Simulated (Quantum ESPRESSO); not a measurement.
## Monolayer ZrBrN: surface electronic structure

Aim: the bands that angle-resolved photoemission would see on monolayer ZrBrN, and the vacuum level.

Calculated with Quantum ESPRESSO 7.5; DFT, PBEsol, plane waves, ultrasoft GBRV pseudopotentials, scalar-relativistic.

### 1. Set-up

The structure is orthorhombic, space group Pmmn (No. 59). Conventional cell: a = 3.581 Å, b = 4.116 Å, c = 8.701 Å, α = 90.00°, β = 90.00°, γ = 90.00°. Zr has 4 N at 2.12 Å and 2 Br at 2.85 Å nearest. Nearest to Br lie 2 Zr at 2.85 Å. N has 4 Zr at 2.12 Å nearest. Farther neighbours and most contacts between anions are not listed.

### 2. The crystal that the slab is cut from

The crystal itself, as given and without relaxation, is the reference for what the surface changes.

The input, scf.in:

```
&control
  calculation = 'scf'
  prefix = 'pes'
  outdir = './tmp'
  pseudo_dir = './pp'
  tprnfor = .true.
  tstress = .true.
/
&system
  ibrav = 0
  nat = 6
  ntyp = 3
  ecutwfc = 40.0
  ecutrho = 200.0
  occupations = 'smearing'
  nbnd = 28
  smearing = 'fd'
  degauss = 0.00147
/
&electrons
  conv_thr = 3.6e-08
  mixing_beta = 0.5
  electron_maxstep = 120
/
ATOMIC_SPECIES
Zr 91.2240 zr_pbesol_v1.uspp.F.UPF
Br 79.9040 br_pbesol_v1.4.uspp.F.UPF
N 14.0070 n_pbesol_v1.2.uspp.F.UPF
CELL_PARAMETERS angstrom
 3.581000000 0.000000000 0.000000000
 0.000000000 4.116000000 0.000000000
 0.000000000 0.000000000 8.701000000
ATOMIC_POSITIONS crystal
Zr 0.500000000 0.000000000 0.905000000
Zr 0.000000000 0.500000000 0.095000000
Br 0.000000000 0.000000000 0.650000000
Br 0.500000000 0.500000000 0.350000000
N 0.000000000 0.000000000 0.035000000
N 0.500000000 0.500000000 0.965000000
K_POINTS automatic
6 6 4 0 0 0
```

The run is started by

```console
OMP_NUM_THREADS=1 mpirun -n 4 pw.x -nk 4 -in scf.in > scf.out
```

The log of the run:

```text
Program PWSCF v.7.5 starts

     This program is part of the open-source Quantum ESPRESSO suite
     for quantum simulation of materials; please cite
         "P. Giannozzi et al., J. Phys.:Condens. Matter 21 395502 (2009);
         "P. Giannozzi et al., J. Phys.:Condens. Matter 29 465901 (2017);
         "P. Giannozzi et al., J. Chem. Phys. 152 154105 (2020);
          URL
     in publications or presentations arising from this work. More details at

     Parallel version (MPI & OpenMP), running on       4 processor cores
     Number of MPI processes:                 4
     Threads/MPI process:                     1

     MPI processes distributed on     1 nodes
     39417 MiB available memory on the printing compute node when the environment starts

     Current dimensions of program PWSCF are:
     Max number of different atomic species (ntypx) = 10
     Max number of k-points (npk) =  40000
     Max angular momentum in pseudopotentials (lmaxx) =  4
     Message from routine setup:
     using ibrav=0 with symmetry is DISCOURAGED, use correct ibrav instead

     K-points division:     npool     =       4
     Subspace diagonalization in iterative solution of the eigenvalue problem:
     a serial algorithm will be used

     G-vector sticks info
     --------------------
     sticks:   dense  smooth     PW     G-vecs:    dense   smooth      PW
     Sum         845     669    207                41331    29615    4955

     Using Slab Decomposition

     bravais-lattice index     =            0
     lattice parameter (alat)  =       6.7671  a.u.
     unit-cell volume          =     865.4569 (a.u.)^3
     number of atoms/cell      =            6
     number of atomic types    =            3
     number of electrons       =        48.00
     number of Kohn-Sham states=           28
     kinetic-energy cutoff     =      40.0000  Ry
     charge density cutoff     =     200.0000  Ry
     scf convergence threshold =      3.6E-08
     mixing beta               =       0.5000
     number of iterations used =            8  plain     mixing
     Exchange-correlation= SLA  PW   PSX  PSC
                           (   1   4  10   8   0   0   0)

     celldm(1)=   6.767109  celldm(2)=   0.000000  celldm(3)=   0.000000
     celldm(4)=   0.000000  celldm(5)=   0.000000  celldm(6)=   0.000000

     crystal axes: (cart. coord. in units of alat)
               a(1) = (   1.000000   0.000000   0.000000 )
               a(2) = (   0.000000   1.149400   0.000000 )
               a(3) = (   0.000000   0.000000   2.429768 )

     reciprocal axes: (cart. coord. in units 2 pi/alat)
               b(1) = (  1.000000  0.000000  0.000000 )
               b(2) = (  0.000000  0.870019  0.000000 )
               b(3) = (  0.000000  0.000000  0.411562 )

     PseudoPot. # 1 for Zr read from file:
     ./pp/zr_pbesol_v1.uspp.F.UPF
     Pseudo is Ultrasoft + core correction, Zval = 12.0
     Generated by new atomic code, or converted to UPF format
     Using radial grid of  887 points,  6 beta functions with:
                l(1) =   0
                l(2) =   0
                l(3) =   1
                l(4) =   1
                l(5) =   2
                l(6) =   2
     Q(r) pseudized with  6 coefficients,  rinner =    1.200   1.200   1.200
                                                       1.200   1.200

     PseudoPot. # 2 for Br read from file:
     ./pp/br_pbesol_v1.4.uspp.F.UPF
     Pseudo is Ultrasoft + core correction, Zval =  7.0
     Generated by new atomic code, or converted to UPF format
     Using radial grid of  879 points,  6 beta functions with:
                l(1) =   0
                l(2) =   0
                l(3) =   1
                l(4) =   1
                l(5) =   2
                l(6) =   2
     Q(r) pseudized with  8 coefficients,  rinner =    1.200   1.200   1.200
                                                       1.200   1.200

     PseudoPot. # 3 for N  read from file:
     ./pp/n_pbesol_v1.2.uspp.F.UPF
     Pseudo is Ultrasoft + core correction, Zval =  5.0
     Generated by new atomic code, or converted to UPF format
     Using radial grid of  729 points,  4 beta functions with:
                l(1) =   0
                l(2) =   0
                l(3) =   1
                l(4) =   1
     Q(r) pseudized with  8 coefficients,  rinner =    0.900   0.900   0.900

     atomic species   valence    mass     pseudopotential
     Zr               12.00    91.22400     Zr( 1.00)
     Br                7.00    79.90400     Br( 1.00)
     N                 5.00    14.00700     N ( 1.00)

      8 Sym. Ops., with inversion, found ( 4 have fractional translation)

   Cartesian axes

     site n.     atom                  positions (alat units)
         1        Zr     tau(   1) = (   0.5000000   0.0000000   2.1989402  )
         2        Zr     tau(   2) = (   0.0000000   0.5746998   0.2308280  )
         3        Br     tau(   3) = (   0.0000000   0.0000000   1.5793493  )
         4        Br     tau(   4) = (   0.5000000   0.5746998   0.8504189  )
         5        N      tau(   5) = (   0.0000000   0.0000000   0.0850419  )
         6        N      tau(   6) = (   0.5000000   0.5746998   2.3447263  )

     number of k points=    48  Fermi-Dirac smearing, width (Ry)=  0.0015
                       cart. coord. in units 2pi/alat
        k(    1) = (   0.0000000   0.0000000   0.0000000), wk =   0.0138889
        k(    2) = (   0.0000000   0.0000000   0.1028905), wk =   0.0277778
        k(    3) = (   0.0000000   0.0000000  -0.2057809), wk =   0.0138889
        k(    4) = (   0.0000000   0.1450032   0.0000000), wk =   0.0277778
        k(    5) = (   0.0000000   0.1450032   0.1028905), wk =   0.0555556
        k(    6) = (   0.0000000   0.1450032  -0.2057809), wk =   0.0277778
        k(    7) = (   0.0000000   0.2900065   0.0000000), wk =   0.0277778
        k(    8) = (   0.0000000   0.2900065   0.1028905), wk =   0.0555556
        k(    9) = (   0.0000000   0.2900065  -0.2057809), wk =   0.0277778
        k(   10) = (   0.0000000  -0.4350097   0.0000000), wk =   0.0138889
        k(   11) = (   0.0000000  -0.4350097   0.1028905), wk =   0.0277778
        k(   12) = (   0.0000000  -0.4350097  -0.2057809), wk =   0.0138889
        k(   13) = (   0.1666667   0.0000000   0.0000000), wk =   0.0277778
        k(   14) = (   0.1666667   0.0000000   0.1028905), wk =   0.0555556
        k(   15) = (   0.1666667   0.0000000  -0.2057809), wk =   0.0277778
        k(   16) = (   0.1666667   0.1450032   0.0000000), wk =   0.0555556
[...]
7.6786   9.7356   9.8204  10.0765

          k = 0.0000 0.1450 0.0000 (  3699 PWs)   bands (ev):

   -42.0225 -41.9146 -20.4314 -20.3860 -20.1507 -19.9720 -19.9005 -19.8654
    -7.7099  -7.3039  -6.9184  -6.7377   1.6520   2.5846   2.6379   2.8395
     3.6752   3.8681   4.6218   5.1071   5.1347   5.5843   5.6224   5.9994
     8.3739   9.4957   9.8070   9.8652

          k = 0.0000 0.1450 0.1029 (  3695 PWs)   bands (ev):

   -42.0225 -41.9146 -20.4314 -20.3860 -20.1507 -19.9721 -19.9004 -19.8654
    -7.6658  -7.3908  -6.8678  -6.7448   1.6320   2.5863   2.7006   2.8350
     3.6672   3.8818   4.4565   5.0507   5.2989   5.6294   5.6401   5.9495
     8.3676   9.4233   9.7992   9.8841

          k = 0.0000 0.1450-0.2058 (  3696 PWs)   bands (ev):

   -42.0225 -41.9146 -20.4314 -20.3860 -20.1507 -19.9721 -19.9004 -19.8654
[...]
8.3614   9.3527   9.8177   9.8730

          k = 0.0000 0.2900 0.0000 (  3700 PWs)   bands (ev):

[...]
9.2985   9.5173   9.5787   9.7087

          k = 0.0000 0.2900 0.1029 (  3698 PWs)   bands (ev):

[...]
9.3258   9.5325   9.5688   9.5961

          k = 0.0000 0.2900-0.2058 (  3678 PWs)   bands (ev):

[...]
9.4023   9.4263   9.5589   9.5597

          k = 0.0000-0.4350 0.0000 (  3668 PWs)   bands (ev):

[...]
9.1995   9.1996  10.4013  10.4014

          k = 0.0000-0.4350 0.1029 (  3696 PWs)   bands (ev):

[...]
9.2227   9.2227  10.2452  10.2454

          k = 0.0000-0.4350-0.2058 (  3704 PWs)   bands (ev):

[...]
9.2532   9.2532  10.0846  10.0849

          k = 0.1667 0.0000 0.0000 (  3697 PWs)   bands (ev):

[...]
8.4735   9.8612  10.0727  10.2922

          k = 0.1667 0.0000 0.1029 (  3684 PWs)   bands (ev):

[...]
8.4653   9.8953  10.0460  10.2595

          k = 0.1667 0.0000-0.2058 (  3698 PWs)   bands (ev):

[...]
8.4571   9.9594   9.9901  10.2330

          k = 0.1667 0.1450 0.0000 (  3699 PWs)   bands (ev):

[...]
8.5474   9.8126   9.8476  10.0223

          k = 0.1667 0.1450 0.1029 (  3684 PWs)   bands (ev):

[...]
k = 0.1667 0.1450-0.2058 (  3686 PWs)   bands (ev):

[...]
k = 0.1667 0.2900 0.0000 (  3694 PWs)   bands (ev):

[...]
k = 0.1667 0.2900 0.1029 (  3695 PWs)   bands (ev):

[...]
k = 0.1667 0.2900-0.2058 (  3694 PWs)   bands (ev):

[...]
k = 0.1667-0.4350 0.0000 (  3686 PWs)   bands (ev):

[...]
k = 0.1667-0.4350 0.1029 (  3684 PWs)   bands (ev):

[...]
k = 0.1667-0.4350-0.2058 (  3708 PWs)   bands (ev):

[...]
k = 0.3333 0.0000 0.0000 (  3692 PWs)   bands (ev):

[...]
k = 0.3333 0.0000 0.1029 (  3692 PWs)   bands (ev):

[...]
k = 0.3333 0.0000-0.2058 (  3694 PWs)   bands (ev):

[...]
k = 0.3333 0.1450 0.0000 (  3697 PWs)   bands (ev):

[...]
k = 0.3333 0.1450 0.1029 (  3700 PWs)   bands (ev):

[...]
k = 0.3333 0.1450-0.2058 (  3682 PWs)   bands (ev):

[...]
k = 0.3333 0.2900 0.0000 (  3705 PWs)   bands (ev):

[...]
k = 0.3333 0.2900 0.1029 (  3701 PWs)   bands (ev):

[...]
k = 0.3333 0.2900-0.2058 (  3706 PWs)   bands (ev):

[...]
k = 0.3333-0.4350 0.0000 (  3728 PWs)   bands (ev):

[...]
k = 0.3333-0.4350 0.1029 (  3710 PWs)   bands (ev):

[...]
k = 0.3333-0.4350-0.2058 (  3704 PWs)   bands (ev):

[...]
k =-0.5000 0.0000 0.0000 (  3702 PWs)   bands (ev):

[...]
k =-0.5000 0.0000 0.1029 (  3690 PWs)   bands (ev):

[...]
k =-0.5000 0.0000-0.2058 (  3700 PWs)   bands (ev):

[...]
k =-0.5000 0.1450 0.0000 (  3692 PWs)   bands (ev):

[...]
k =-0.5000 0.1450 0.1029 (  3696 PWs)   bands (ev):

[...]
9.4405   9.4406   9.6327   9.6327

          k =-0.5000 0.1450-0.2058 (  3700 PWs)   bands (ev):

[...]
9.4284   9.4284   9.5935   9.5935

          k =-0.5000 0.2900 0.0000 (  3706 PWs)   bands (ev):

[...]
9.0952   9.0952   9.7294   9.7294

          k =-0.5000 0.2900 0.1029 (  3700 PWs)   bands (ev):

[...]
9.1370   9.1370   9.6837   9.6838

          k =-0.5000 0.2900-0.2058 (  3696 PWs)   bands (ev):

[...]
9.1828   9.1829   9.6453   9.6454

          k =-0.5000-0.4350 0.0000 (  3748 PWs)   bands (ev):

[...]
-7.0459  -7.0459  -5.8492  -5.8492   1.4283   1.4283   3.0743   3.0743
     3.8118   3.8118   4.0062   4.0062   4.5751   4.5751   4.8711   4.8711
     9.2155   9.2155   9.6949   9.6949

          k =-0.5000-0.4350 0.1029 (  3708 PWs)   bands (ev):

   -41.9505 -41.9505 -20.6581 -20.6581 -20.1151 -20.1151 -19.9073 -19.9073
    -7.0459  -7.0459  -5.8491  -5.8491   1.4351   1.4351   3.0950   3.0950
     3.7181   3.7181   4.0322   4.0322   4.5402   4.5402   4.9496   4.9496
     9.2682   9.2682   9.6822   9.6823

          k =-0.5000-0.4350-0.2058 (  3696 PWs)   bands (ev):

   -41.9505 -41.9505 -20.6581 -20.6581 -20.1151 -20.1151 -19.9073 -19.9073
    -7.0460  -7.0460  -5.8490  -5.8490   1.4420   1.4420   3.1210   3.1210
     3.6278   3.6278   4.0621   4.0621   4.5014   4.5014   5.0194   5.0194
     9.3278   9.3278   9.6706   9.6706

     the Fermi energy is     6.8866 ev

!    total energy              =    -320.20846146 Ry
     estimated scf accuracy    <       0.00000001 Ry
     smearing contrib. (-TS)   =       0.00000000 Ry
     internal energy E=F+TS    =    -320.20846146 Ry

     The total energy is F=E-TS. E is the sum of the following terms:
     one-electron contribution =    -215.58824171 Ry
     hartree contribution      =     124.76981008 Ry
     xc contribution           =     -85.44973683 Ry
     ewald contribution        =    -143.94029299 Ry

     convergence has been achieved in  13 iterations

     negative rho (up, down):  1.321E-01 0.000E+00

     Forces acting on atoms (cartesian axes, Ry/au):

     atom    1 type  1   force =     0.00000000    0.00000000   -0.06781766
     atom    2 type  1   force =     0.00000000    0.00000000    0.06781766
     atom    3 type  2   force =     0.00000000    0.00000000    0.04210579
     atom    4 type  2   force =     0.00000000    0.00000000   -0.04210579
     atom    5 type  3   force =     0.00000000    0.00000000   -0.00698304
     atom    6 type  3   force =     0.00000000    0.00000000    0.00698304

     Total force =     0.113322     Total SCF correction =     0.000204

     Computing stress (Cartesian axis) and pressure

     negative rho (up, down):  1.321E-01 0.000E+00
          total   stress  (Ry/bohr**3)                   (kbar)     P=       -5.80
  -0.00002363   0.00000000   0.00000000           -3.48        0.00        0.00
   0.00000000   0.00016692   0.00000000            0.00       24.56        0.00
   0.00000000   0.00000000  -0.00026168            0.00        0.00      -38.49

     XML data file, charge density, pseudopotentials, collected wavefunctions

     Called by init_run:

     Called by electrons:

     Called by c_bands:

     Called by *egterg:

     Called by h_psi:
                                        0.00s GPU  (     798 calls)

     General routines

     Parallel routines

=------------------------------------------------------------------------------=
   JOB DONE.
=------------------------------------------------------------------------------=
```

Elapsed: 24 s, on 4 MPI ranks of AMD EPYC 9R14 (Zen 4), shared host.

A gap read on the k-mesh alone can miss the band edges.

Numbers from this step:

- free energy: -4356.6581 eV
- Fermi energy: 6.887 eV
- pressure: -0.58 GPa
- gap on the k-mesh: 1.540 eV

At this level the gap is 1.54 eV on the k-mesh of the self-consistent run, which can miss the band edges.

(Continued in part 2 of 7.)

[Logs are printed without paths, hosts, clocks, repeated set-up lines and the standing remarks that a program may print on its own settings, such as how far it seeks lower states.]

[Hosts, paths, dates, database ids (printed as entryN), source tags and the programs' standing remarks are cut or masked in the printed files.]

[Maps of the electrostatic potential energy from the unnamed code leave out the sawtooth potential of an applied field or a dipole correction, so their vacuum need not be flat; work functions include it.]
